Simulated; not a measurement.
# RbCl (Pm-3m): phonons against volume, part 4 of 5

Which modes of RbCl drive its thermal expansion? The starting cell is a computed one from a database.

DFT LDA, scalar-relativistic, plane waves, PAW.

So far, highest frequency (cm⁻¹): step 6 (lattice dynamics at this volume, V/V0 1) 183.

### Step 9. A cell at another volume, V/V0 0.985

Symmetry fixes every atom, so a single point at the scaled cell gives the energy and pressure of this member.

The cell differs from the one that the last finished run ended in (a 3.804 → 3.766 Å, b 3.804 → 3.766 Å, c 3.804 → 3.766 Å).

Contents of input.yaml:

```yaml
crystal:
  lattice:
    - [3.7656656079, 0.0, 0.0]
    - [0.0, 3.7656656079, 0.0]
    - [0.0, 0.0, 3.7656656079]
  atoms:
    - { symbol: Rb, position: [0.0, 0.0, 0.0] }
    - { symbol: Cl, position: [0.5, 0.5, 0.5] }
kpoints:
  mp_grid: { grid: [8, 8, 8] }
hamiltonian:
  xc: lda
scf:
  occupations: { method: fixed }
output:
  forces: true
  stress: true
  eigenvalues: true
  write_density: true
  write_potential: true
  elf: true
  volumetric_format: npy
```

Command:

```bash
dft run input.yaml --threads 2 --pin off --max-ram 5120MiB --backend cpu --events-out ev --progress --plain --runs-dir out
```

Numbers of over 12 decimals in the logs are rounded to 6 here.

The log of the run:

```text
[...]
Crystal: 2 atoms, lattice volume = 53.398 Å³
Basis set: ecut = 420 eV, 1021 PW (Γ)
Bands: 12, of which v1, the nominal top of the filled ones, is band 8 counted from 1 (7 counted from 0)
Symmetry: 48 space group operations
[...]
k-points: 35 of 512
[...]
P = ⅓ Tr σ = 0.4295 GPa (4.295 kbar)
--- Band table (eV; the first three rows and the last of 35) ---
  k-point 0: bands = [... 4 lower, -4.6291, 3.4495, 3.4495, 3.4495, 8.7037, 9.3006, 9.3006, 14.7701]
  k-point 1: bands = [... 4 lower, -4.6119, 3.0961, 3.4199, 3.4199, 9.1555, 9.4424, 9.7452, 14.6548]
  k-point 2: bands = [... 4 lower, -4.5696, 2.3923, 3.3463, 3.3463, 9.8543, 10.2101, 10.8478, 14.4946]
  k-point 34: bands = [... 4 lower, -5.1048, 1.9071, 1.9071, 1.9071, 13.4726, 13.4726, 13.4726, 13.7641]
[key lines of the parts left out:]
SCF converged after 6 iterations
Free energy (F): -4218.750383 eV
Fermi energy:    3.516675 eV
```

Wall time 0.95 s (2 threads of AMD EPYC 9R45, shared host); peak memory 0.34 GiB; 1 s of CPU time.

The run ends at a pressure of 0.43 GPa.

### Step 10. Phonons, V/V0 0.985

Phonons at this volume give one point of F(V, T); meshes stay fixed along the series.

input.yaml, the sections that differ from step 9:

```yaml
output:
  eigenvalues: true
phonons:
  method: dfpt
  dielectric: true
  rigid_motions: translations
  qmesh: [4, 4, 4]
  temperatures: { t_max: 1000, t_step: 50 }
  qpath:
    path:
      - [[0.0, 0.0, 0.0], [0.0, 0.5, 0.0], [0.5, 0.5, 0.0], [0.0, 0.0, 0.0], [0.5, 0.5, 0.5], [0.0, 0.5, 0.0]]
      - [[0.5, 0.5, 0.5], [0.5, 0.5, 0.0]]
    npoints: 10
# crystal, kpoints, hamiltonian, scf: as in step 9
```

The log of the run:

```text
[...]
Crystal: 2 atoms, lattice volume = 53.398 Å³
Basis set: ecut = 420 eV, 1021 PW (Γ), exchange–correlation on 54×54×54 points (8 copies of the dense FFT grid, shifted against one another)
Bands: 12, of which v1, the nominal top of the filled ones, is band 8 counted from 1 (7 counted from 0)
Symmetry: 48 space group operations
k-points: 75 of 512 (irreducible under 8 space group operations, time reversal used)
[...]
optical modes at Γ + LO–TO along q̂ = [0.0000, 1.0000, 0.0000]:
      ω (cm⁻¹)  modes    IR ((D/Å)²/amu)
        125.25      2             2.8056
        186.62      1             1.4028
  optical modes at Γ + LO–TO along q̂ = [0.0000, 0.0000, 1.0000]:
      ω (cm⁻¹)  modes    IR ((D/Å)²/amu)
        125.25      2             2.8056
        186.62      1             1.4028
--- Phonons (arbitrary-q DFPT): 10 irreducible q on the 4×4×4 mesh ---
[...]
interpolated dispersion: 63 rows × 6 modes
[...]
[key lines of the parts left out:]
SCF converged after 7 iterations
Free energy (F): -4218.750384 eV
Fermi energy:    3.516657 eV
```

It took 1.7 min on 2 threads; peak memory 0.79 GiB.

No mode is imaginary beyond numerical noise at the solved wavevectors. The highest zone-centre mode (no LO–TO term) moved by +4.3 % for a volume change of -1.5 %.

### Step 11. A cell at another volume, V/V0 1.03

Symmetry fixes every atom, so a single point at the scaled cell gives the energy and pressure of this member.

The cell differs from the one that the last finished run ended in (a 3.766 → 3.822 Å, b 3.766 → 3.822 Å, c 3.766 → 3.822 Å).

input.yaml, the sections that differ from step 10:

```yaml
crystal:
  lattice:
    - [3.8221590041, 0.0, 0.0]
    - [0.0, 3.8221590041, 0.0]
    - [0.0, 0.0, 3.8221590041]
  atoms:
    - { symbol: Rb, position: [0.0, 0.0, 0.0] }
    - { symbol: Cl, position: [0.5, 0.5, 0.5] }
output:
  forces: true
  stress: true
  eigenvalues: true
# kpoints, hamiltonian, scf: as in step 10
# phonons: removed
```

The log of the run:

```text
[...]
Crystal: 2 atoms, lattice volume = 55.838 Å³
Basis set: ecut = 420 eV, 1045 PW (Γ)
Bands: 12, of which v1, the nominal top of the filled ones, is band 8 counted from 1 (7 counted from 0)
Symmetry: 48 space group operations
[...]
k-points: 35 of 512
[...]
P = ⅓ Tr σ = -0.7302 GPa (-7.302 kbar)
--- Band table (eV; the first three rows and the last of 35) ---
  k-point 0: bands = [... 4 lower, -5.1213, 3.0203, 3.0203, 3.0203, 8.0461, 8.9415, 8.9415, 14.2141]
  k-point 1: bands = [... 4 lower, -5.1066, 2.6910, 2.9959, 2.9959, 8.4807, 9.0780, 9.3536, 14.0983]
  k-point 2: bands = [... 4 lower, -5.0705, 2.0337, 2.9352, 2.9352, 9.4738, 9.5008, 10.3734, 13.9284]
  k-point 34: bands = [... 4 lower, -5.5483, 1.6116, 1.6116, 1.6116, 12.8315, 12.8315, 12.8315, 13.0986]
[key lines of the parts left out:]
SCF converged after 6 iterations
Free energy (F): -4218.747690 eV
Fermi energy:    3.100129 eV
```

Elapsed: 0.74 s, on 2 threads; peak memory 0.33 GiB; 0.85 s of CPU time.

The run ends at a pressure of -0.73 GPa.

### Step 12. Lattice dynamics at this volume, V/V0 1.03

Phonons at this volume give one point of F(V, T); meshes stay fixed along the series.

input.yaml, the sections that differ from step 11:

```yaml
output:
  eigenvalues: true
phonons:
  method: dfpt
  dielectric: true
  rigid_motions: translations
  qmesh: [4, 4, 4]
  temperatures: { t_max: 1000, t_step: 50 }
  qpath:
    path:
      - [[0.0, 0.0, 0.0], [0.0, 0.5, 0.0], [0.5, 0.5, 0.0], [0.0, 0.0, 0.0], [0.5, 0.5, 0.5], [0.0, 0.5, 0.0]]
      - [[0.5, 0.5, 0.5], [0.5, 0.5, 0.0]]
    npoints: 10
# crystal, kpoints, hamiltonian, scf: as in step 11
```

The log of the run:

```text
[...]
Crystal: 2 atoms, lattice volume = 55.838 Å³
Basis set: ecut = 420 eV, 1045 PW (Γ), exchange–correlation on 54×54×54 points (8 copies of the dense FFT grid, shifted against one another)
Bands: 12, of which v1, the nominal top of the filled ones, is band 8 counted from 1 (7 counted from 0)
Symmetry: 48 space group operations
k-points: 75 of 512 (irreducible under 8 space group operations, time reversal used)
[...]
optical modes at Γ + LO–TO along q̂ = [0.0000, 1.0000, 0.0000]:
      ω (cm⁻¹)  modes    IR ((D/Å)²/amu)
        110.00      2             2.8028
        175.59      1             1.4014
  optical modes at Γ + LO–TO along q̂ = [0.0000, 0.0000, 1.0000]:
      ω (cm⁻¹)  modes    IR ((D/Å)²/amu)
        110.00      2             2.8028
        175.59      1             1.4014
--- Phonons (arbitrary-q DFPT): 10 irreducible q on the 4×4×4 mesh ---
[...]
interpolated dispersion: 63 rows × 6 modes
[...]
[key lines of the parts left out:]
SCF converged after 7 iterations
Free energy (F): -4218.747691 eV
Fermi energy:    3.100116 eV
```

Run time: 1.7 min. Hardware: 2 threads; peak memory 0.81 GiB; 2.6 min of CPU time.

No mode is imaginary beyond numerical noise at the solved wavevectors. The highest zone-centre mode (no LO–TO term) moved by -8.4 % for a volume change of +3.0 %.

### Step 13. Single point at a scaled cell, V/V0 0.97

Symmetry fixes every atom, so a single point at the scaled cell gives the energy and pressure of this member.

The cell differs from the one that the last finished run ended in (a 3.822 → 3.746 Å, b 3.822 → 3.746 Å, c 3.822 → 3.746 Å).

input.yaml, the sections that differ from step 12:

```yaml
crystal:
  lattice:
    - [3.746452694, 0.0, 0.0]
    - [0.0, 3.746452694, 0.0]
    - [0.0, 0.0, 3.746452694]
  atoms:
    - { symbol: Rb, position: [0.0, 0.0, 0.0] }
    - { symbol: Cl, position: [0.5, 0.5, 0.5] }
output:
  forces: true
  stress: true
  eigenvalues: true
# kpoints, hamiltonian, scf: as in step 12
# phonons: removed
```

The log of the run:

```text
[...]
Crystal: 2 atoms, lattice volume = 52.585 Å³
Basis set: ecut = 420 eV, 1021 PW (Γ)
Bands: 12, of which v1, the nominal top of the filled ones, is band 8 counted from 1 (7 counted from 0)
Symmetry: 48 space group operations
[...]
k-points: 35 of 512
[...]
P = ⅓ Tr σ = 0.8922 GPa (8.922 kbar)
--- Band table (eV; the first three rows and the last of 35) ---
  k-point 0: bands = [... 4 lower, -4.4562, 3.6030, 3.6030, 3.6030, 8.9394, 9.4270, 9.4270, 14.9654]
  k-point 1: bands = [... 4 lower, -4.4380, 3.2411, 3.5714, 3.5714, 9.3966, 9.5705, 9.8837, 14.8503]
  k-point 2: bands = [... 4 lower, -4.3934, 2.5207, 3.4930, 3.4930, 9.9881, 10.4626, 11.0161, 14.6936]
  k-point 34: bands = [... 4 lower, -4.9495, 2.0119, 2.0119, 2.0119, 13.6998, 13.6998, 13.6998, 14.0001]
[key lines of the parts left out:]
SCF converged after 6 iterations
Free energy (F): -4218.747047 eV
Fermi energy:    3.664968 eV
```

Wall time 1.2 s (2 threads); peak memory 0.33 GiB; 0.88 s of CPU time.

The run ends at a pressure of 0.89 GPa.

### Step 14. Lattice dynamics at this volume, V/V0 0.97

Phonons at this volume give one point of F(V, T); meshes stay fixed along the series.

input.yaml, the sections that differ from step 13:

```yaml
output:
  eigenvalues: true
phonons:
  method: dfpt
  dielectric: true
  rigid_motions: translations
  qmesh: [4, 4, 4]
  temperatures: { t_max: 1000, t_step: 50 }
  qpath:
    path:
      - [[0.0, 0.0, 0.0], [0.0, 0.5, 0.0], [0.5, 0.5, 0.0], [0.0, 0.0, 0.0], [0.5, 0.5, 0.5], [0.0, 0.5, 0.0]]
      - [[0.5, 0.5, 0.5], [0.5, 0.5, 0.0]]
    npoints: 10
# crystal, kpoints, hamiltonian, scf: as in step 13
```

The log of the run:

```text
[...]
Crystal: 2 atoms, lattice volume = 52.585 Å³
Basis set: ecut = 420 eV, 1021 PW (Γ), exchange–correlation on 54×54×54 points (8 copies of the dense FFT grid, shifted against one another)
Bands: 12, of which v1, the nominal top of the filled ones, is band 8 counted from 1 (7 counted from 0)
Symmetry: 48 space group operations
k-points: 75 of 512 (irreducible under 8 space group operations, time reversal used)
[...]
optical modes at Γ + LO–TO along q̂ = [0.0000, 1.0000, 0.0000]:
      ω (cm⁻¹)  modes    IR ((D/Å)²/amu)
        130.55      2             2.8071
        190.58      1             1.4035
  optical modes at Γ + LO–TO along q̂ = [0.0000, 0.0000, 1.0000]:
      ω (cm⁻¹)  modes    IR ((D/Å)²/amu)
        130.55      2             2.8071
        190.58      1             1.4035
--- Phonons (arbitrary-q DFPT): 10 irreducible q on the 4×4×4 mesh ---
[...]
interpolated dispersion: 63 rows × 6 modes
[...]
[key lines of the parts left out:]
SCF converged after 7 iterations
Free energy (F): -4218.747047 eV
Fermi energy:    3.664965 eV
```

The job ended after 1.7 min (2 threads; peak memory 0.79 GiB; 2.5 min of CPU time).

LO-TO term included. The phonon branches at the labelled points (cm⁻¹):

```
    point  branch 1  branch 2  branch 3  branch 4  branch 5  branch 6
        Γ         0         0         0       130       130       191
  halfway        43        43        79       124       124       185
        X        66        66       114       114       118       175
  halfway        64        78        97       110       142       166
        M        61        80        80       105       159       159
  halfway        53        60        95       118       146       163
        Γ         0         0         0       130       130       191
  halfway        70        70        94       142       142       151
        R        91        91        91       153       153       153
  halfway        76        80        91       136       140       160
        X        66        66       114       114       118       175
jump to R        91        91        91       153       153       153
  halfway        78        86        86       134       156       156
        M        61        80        80       105       159       159
```

The phonon branches as a text plot (rows in cm⁻¹):

```
    187 |*****                  ****
    179 |     ***              *    *                    *
    171 |        ***          *      **               ***
    163 |           ****     *         *            **          *
    155 |            ** *****           *   ********      ******
    147 |           *      ***           ***     ***       *
    139 |          *          **       **          **       *
    131 |***      *             *******              **      *
    123 |   **   *            **                      ***
    115 |     *****        ***                         ***    **
    107 |         *********                            *        *
     99 |     *    *      ***                        **
     91 |    *      **   *   *         **** *********     ***
     83 |           *****     *            **    ****      ******
     75 |   *     **    ***          **  **        ****      *
     68 |      *****       **  *        *             ****    **
     60 |     *     **********         *                        *
     52 |  * *               **     *
     44 |   *                 ***    **
     36 | *                    *    *
     28 |  *                    *  *
     20 |**                      * *
     12 |*                       *
      4 |                         *
         Γ      X      M          Γ            R        X|R     M
```

No mode is imaginary beyond numerical noise at the solved wavevectors. The highest zone-centre mode (no LO–TO term) moved by +8.7 % for a volume change of -3.0 %.

### Step 15. A cell at another volume, V/V0 1.05

Symmetry fixes every atom, so a single point at the scaled cell gives the energy and pressure of this member.

The cell differs from the one that the last finished run ended in (a 3.746 → 3.847 Å, b 3.746 → 3.847 Å, c 3.746 → 3.847 Å).

input.yaml, the sections that differ from step 14:

```yaml
crystal:
  lattice:
    - [3.8467394803, 0.0, 0.0]
    - [0.0, 3.8467394803, 0.0]
    - [0.0, 0.0, 3.8467394803]
  atoms:
    - { symbol: Rb, position: [0.0, 0.0, 0.0] }
    - { symbol: Cl, position: [0.5, 0.5, 0.5] }
output:
  forces: true
  stress: true
  eigenvalues: true
  write_density: true
  write_potential: true
  elf: true
  volumetric_format: npy
# kpoints, hamiltonian, scf: as in step 14
# phonons: removed
```

The log of the run:

```text
[...]
Crystal: 2 atoms, lattice volume = 56.922 Å³
Basis set: ecut = 420 eV, 1141 PW (Γ)
Bands: 12, of which v1, the nominal top of the filled ones, is band 8 counted from 1 (7 counted from 0)
Symmetry: 48 space group operations
[...]
k-points: 35 of 512
[...]
P = ⅓ Tr σ = -1.1518 GPa (-11.518 kbar)
--- Band table (eV; the first three rows and the last of 35) ---
  k-point 0: bands = [... 4 lower, -5.3283, 2.8433, 2.8433, 2.8433, 7.7757, 8.7908, 8.7908, 13.9804]
  k-point 1: bands = [... 4 lower, -5.3145, 2.5240, 2.8209, 2.8209, 8.2026, 8.9251, 9.1898, 13.8644]
  k-point 2: bands = [... 4 lower, -5.2809, 1.8860, 2.7652, 2.7652, 9.2075, 9.3141, 10.1753, 13.6907]
  k-point 34: bands = [... 4 lower, -5.7354, 1.4886, 1.4886, 1.4886, 12.5647, 12.5647, 12.5647, 12.8218]
[key lines of the parts left out:]
SCF converged after 6 iterations
Free energy (F): -4218.741292 eV
Fermi energy:    2.927620 eV
```

The job ended after 0.97 s (2 threads; peak memory 0.34 GiB; 1.1 s of CPU time).

The run ends at a pressure of -1.15 GPa.

### Step 16. Lattice dynamics at this volume, V/V0 1.05

The same q-mesh and k-mesh are kept at every volume, so that much of their error can cancel in the differences.

input.yaml, the sections that differ from step 15:

```yaml
output:
  eigenvalues: true
phonons:
  method: dfpt
  dielectric: true
  rigid_motions: translations
  qmesh: [4, 4, 4]
  temperatures: { t_max: 1000, t_step: 50 }
  qpath:
    path:
      - [[0.0, 0.0, 0.0], [0.0, 0.5, 0.0], [0.5, 0.5, 0.0], [0.0, 0.0, 0.0], [0.5, 0.5, 0.5], [0.0, 0.5, 0.0]]
      - [[0.5, 0.5, 0.5], [0.5, 0.5, 0.0]]
    npoints: 10
# crystal, kpoints, hamiltonian, scf: as in step 15
```

The log of the run:

```text
[...]
Crystal: 2 atoms, lattice volume = 56.922 Å³
Basis set: ecut = 420 eV, 1141 PW (Γ), exchange–correlation on 54×54×54 points (8 copies of the dense FFT grid, shifted against one another)
Bands: 12, of which v1, the nominal top of the filled ones, is band 8 counted from 1 (7 counted from 0)
Symmetry: 48 space group operations
k-points: 75 of 512 (irreducible under 8 space group operations, time reversal used)
[...]
optical modes at Γ + LO–TO along q̂ = [0.0000, 1.0000, 0.0000]:
      ω (cm⁻¹)  modes    IR ((D/Å)²/amu)
        103.48      2             2.8023
        171.08      1             1.4011
  optical modes at Γ + LO–TO along q̂ = [0.0000, 0.0000, 1.0000]:
      ω (cm⁻¹)  modes    IR ((D/Å)²/amu)
        103.48      2             2.8023
        171.08      1             1.4011
--- Phonons (arbitrary-q DFPT): 10 irreducible q on the 4×4×4 mesh ---
[...]
interpolated dispersion: 63 rows × 6 modes
[...]
[key lines of the parts left out:]
SCF converged after 7 iterations
Free energy (F): -4218.741292 eV
Fermi energy:    2.927607 eV
```

Elapsed: 2.1 min, on 2 threads; peak memory 0.82 GiB; 2.5 min of CPU time.

LO-TO term included. Phonon branches along the path, in cm⁻¹:

```
    point  branch 1  branch 2  branch 3  branch 4  branch 5  branch 6
        Γ         0         0         0       104       104       171
  halfway        33        33        72        98        98       166
        X        51        51        90        90       106       156
  halfway        49        68        85        92       116       144
        M        46        77        77        80       133       133
  halfway        40        58        80        92       119       146
        Γ         0         0         0       104       104       171
  halfway        62        62        79       116       116       133
        R        78        78        78       131       131       131
  halfway        66        67        85       113       114       138
        X        51        51        90        90       106       156
jump to R        78        78        78       131       131       131
  halfway        65        78        78       112       132       132
        M        46        77        77        80       133       133
```

The phonon branches as a text plot (rows in cm⁻¹):

```
    168 |****                   ****
    160 |    **                *    *
    153 |      ****           *      **                ***
    146 |          *         *         *              *
    139 |           **    ***                       **
    132 |             ****              *   ********      *******
    125 |           **    ***            ****    **        *
    118 |                    **         ***        *        *
    111 |          *           *     ***            **       *
    103 |***   ****             *****                *****
     96 |   ***   **          **                      **      *
     89 |     *******     ****                       *  **     *
     82 |    *      *******  *          ***      ****           *
     75 |   *       ******             *   ********       *******
     68 |                 *** *          **        **       **
     61 |         **         *       ** *            **
     53 |      ****            *       *               ***    **
     46 |  *  *    ********** *     ***                         *
     39 |    *               * **
     32 | * *                 *     *
     25 |                      **  *
     18 |* *                    ** *
     11 | *                      *
      4 |*                        *
         Γ      X      M          Γ            R        X|R     M
```

No mode is imaginary beyond numerical noise at the solved wavevectors. The highest zone-centre mode (no LO–TO term) moved by -13.8 % for a volume change of +5.0 %.

(Part 4 of 5 ends here.)

[Logs are printed without paths, hosts, clocks, repeated set-up lines and the standing remarks that a program may print on its own settings, such as how far it seeks lower states.]

[Hosts, paths, dates, database ids (printed as entryN), source tags and the programs' standing remarks are cut or masked in the printed files.]

[A step with changed settings may run another functional than the one named; its input shows which.]

[Of the runs on displaced cells, only some may be shown.]
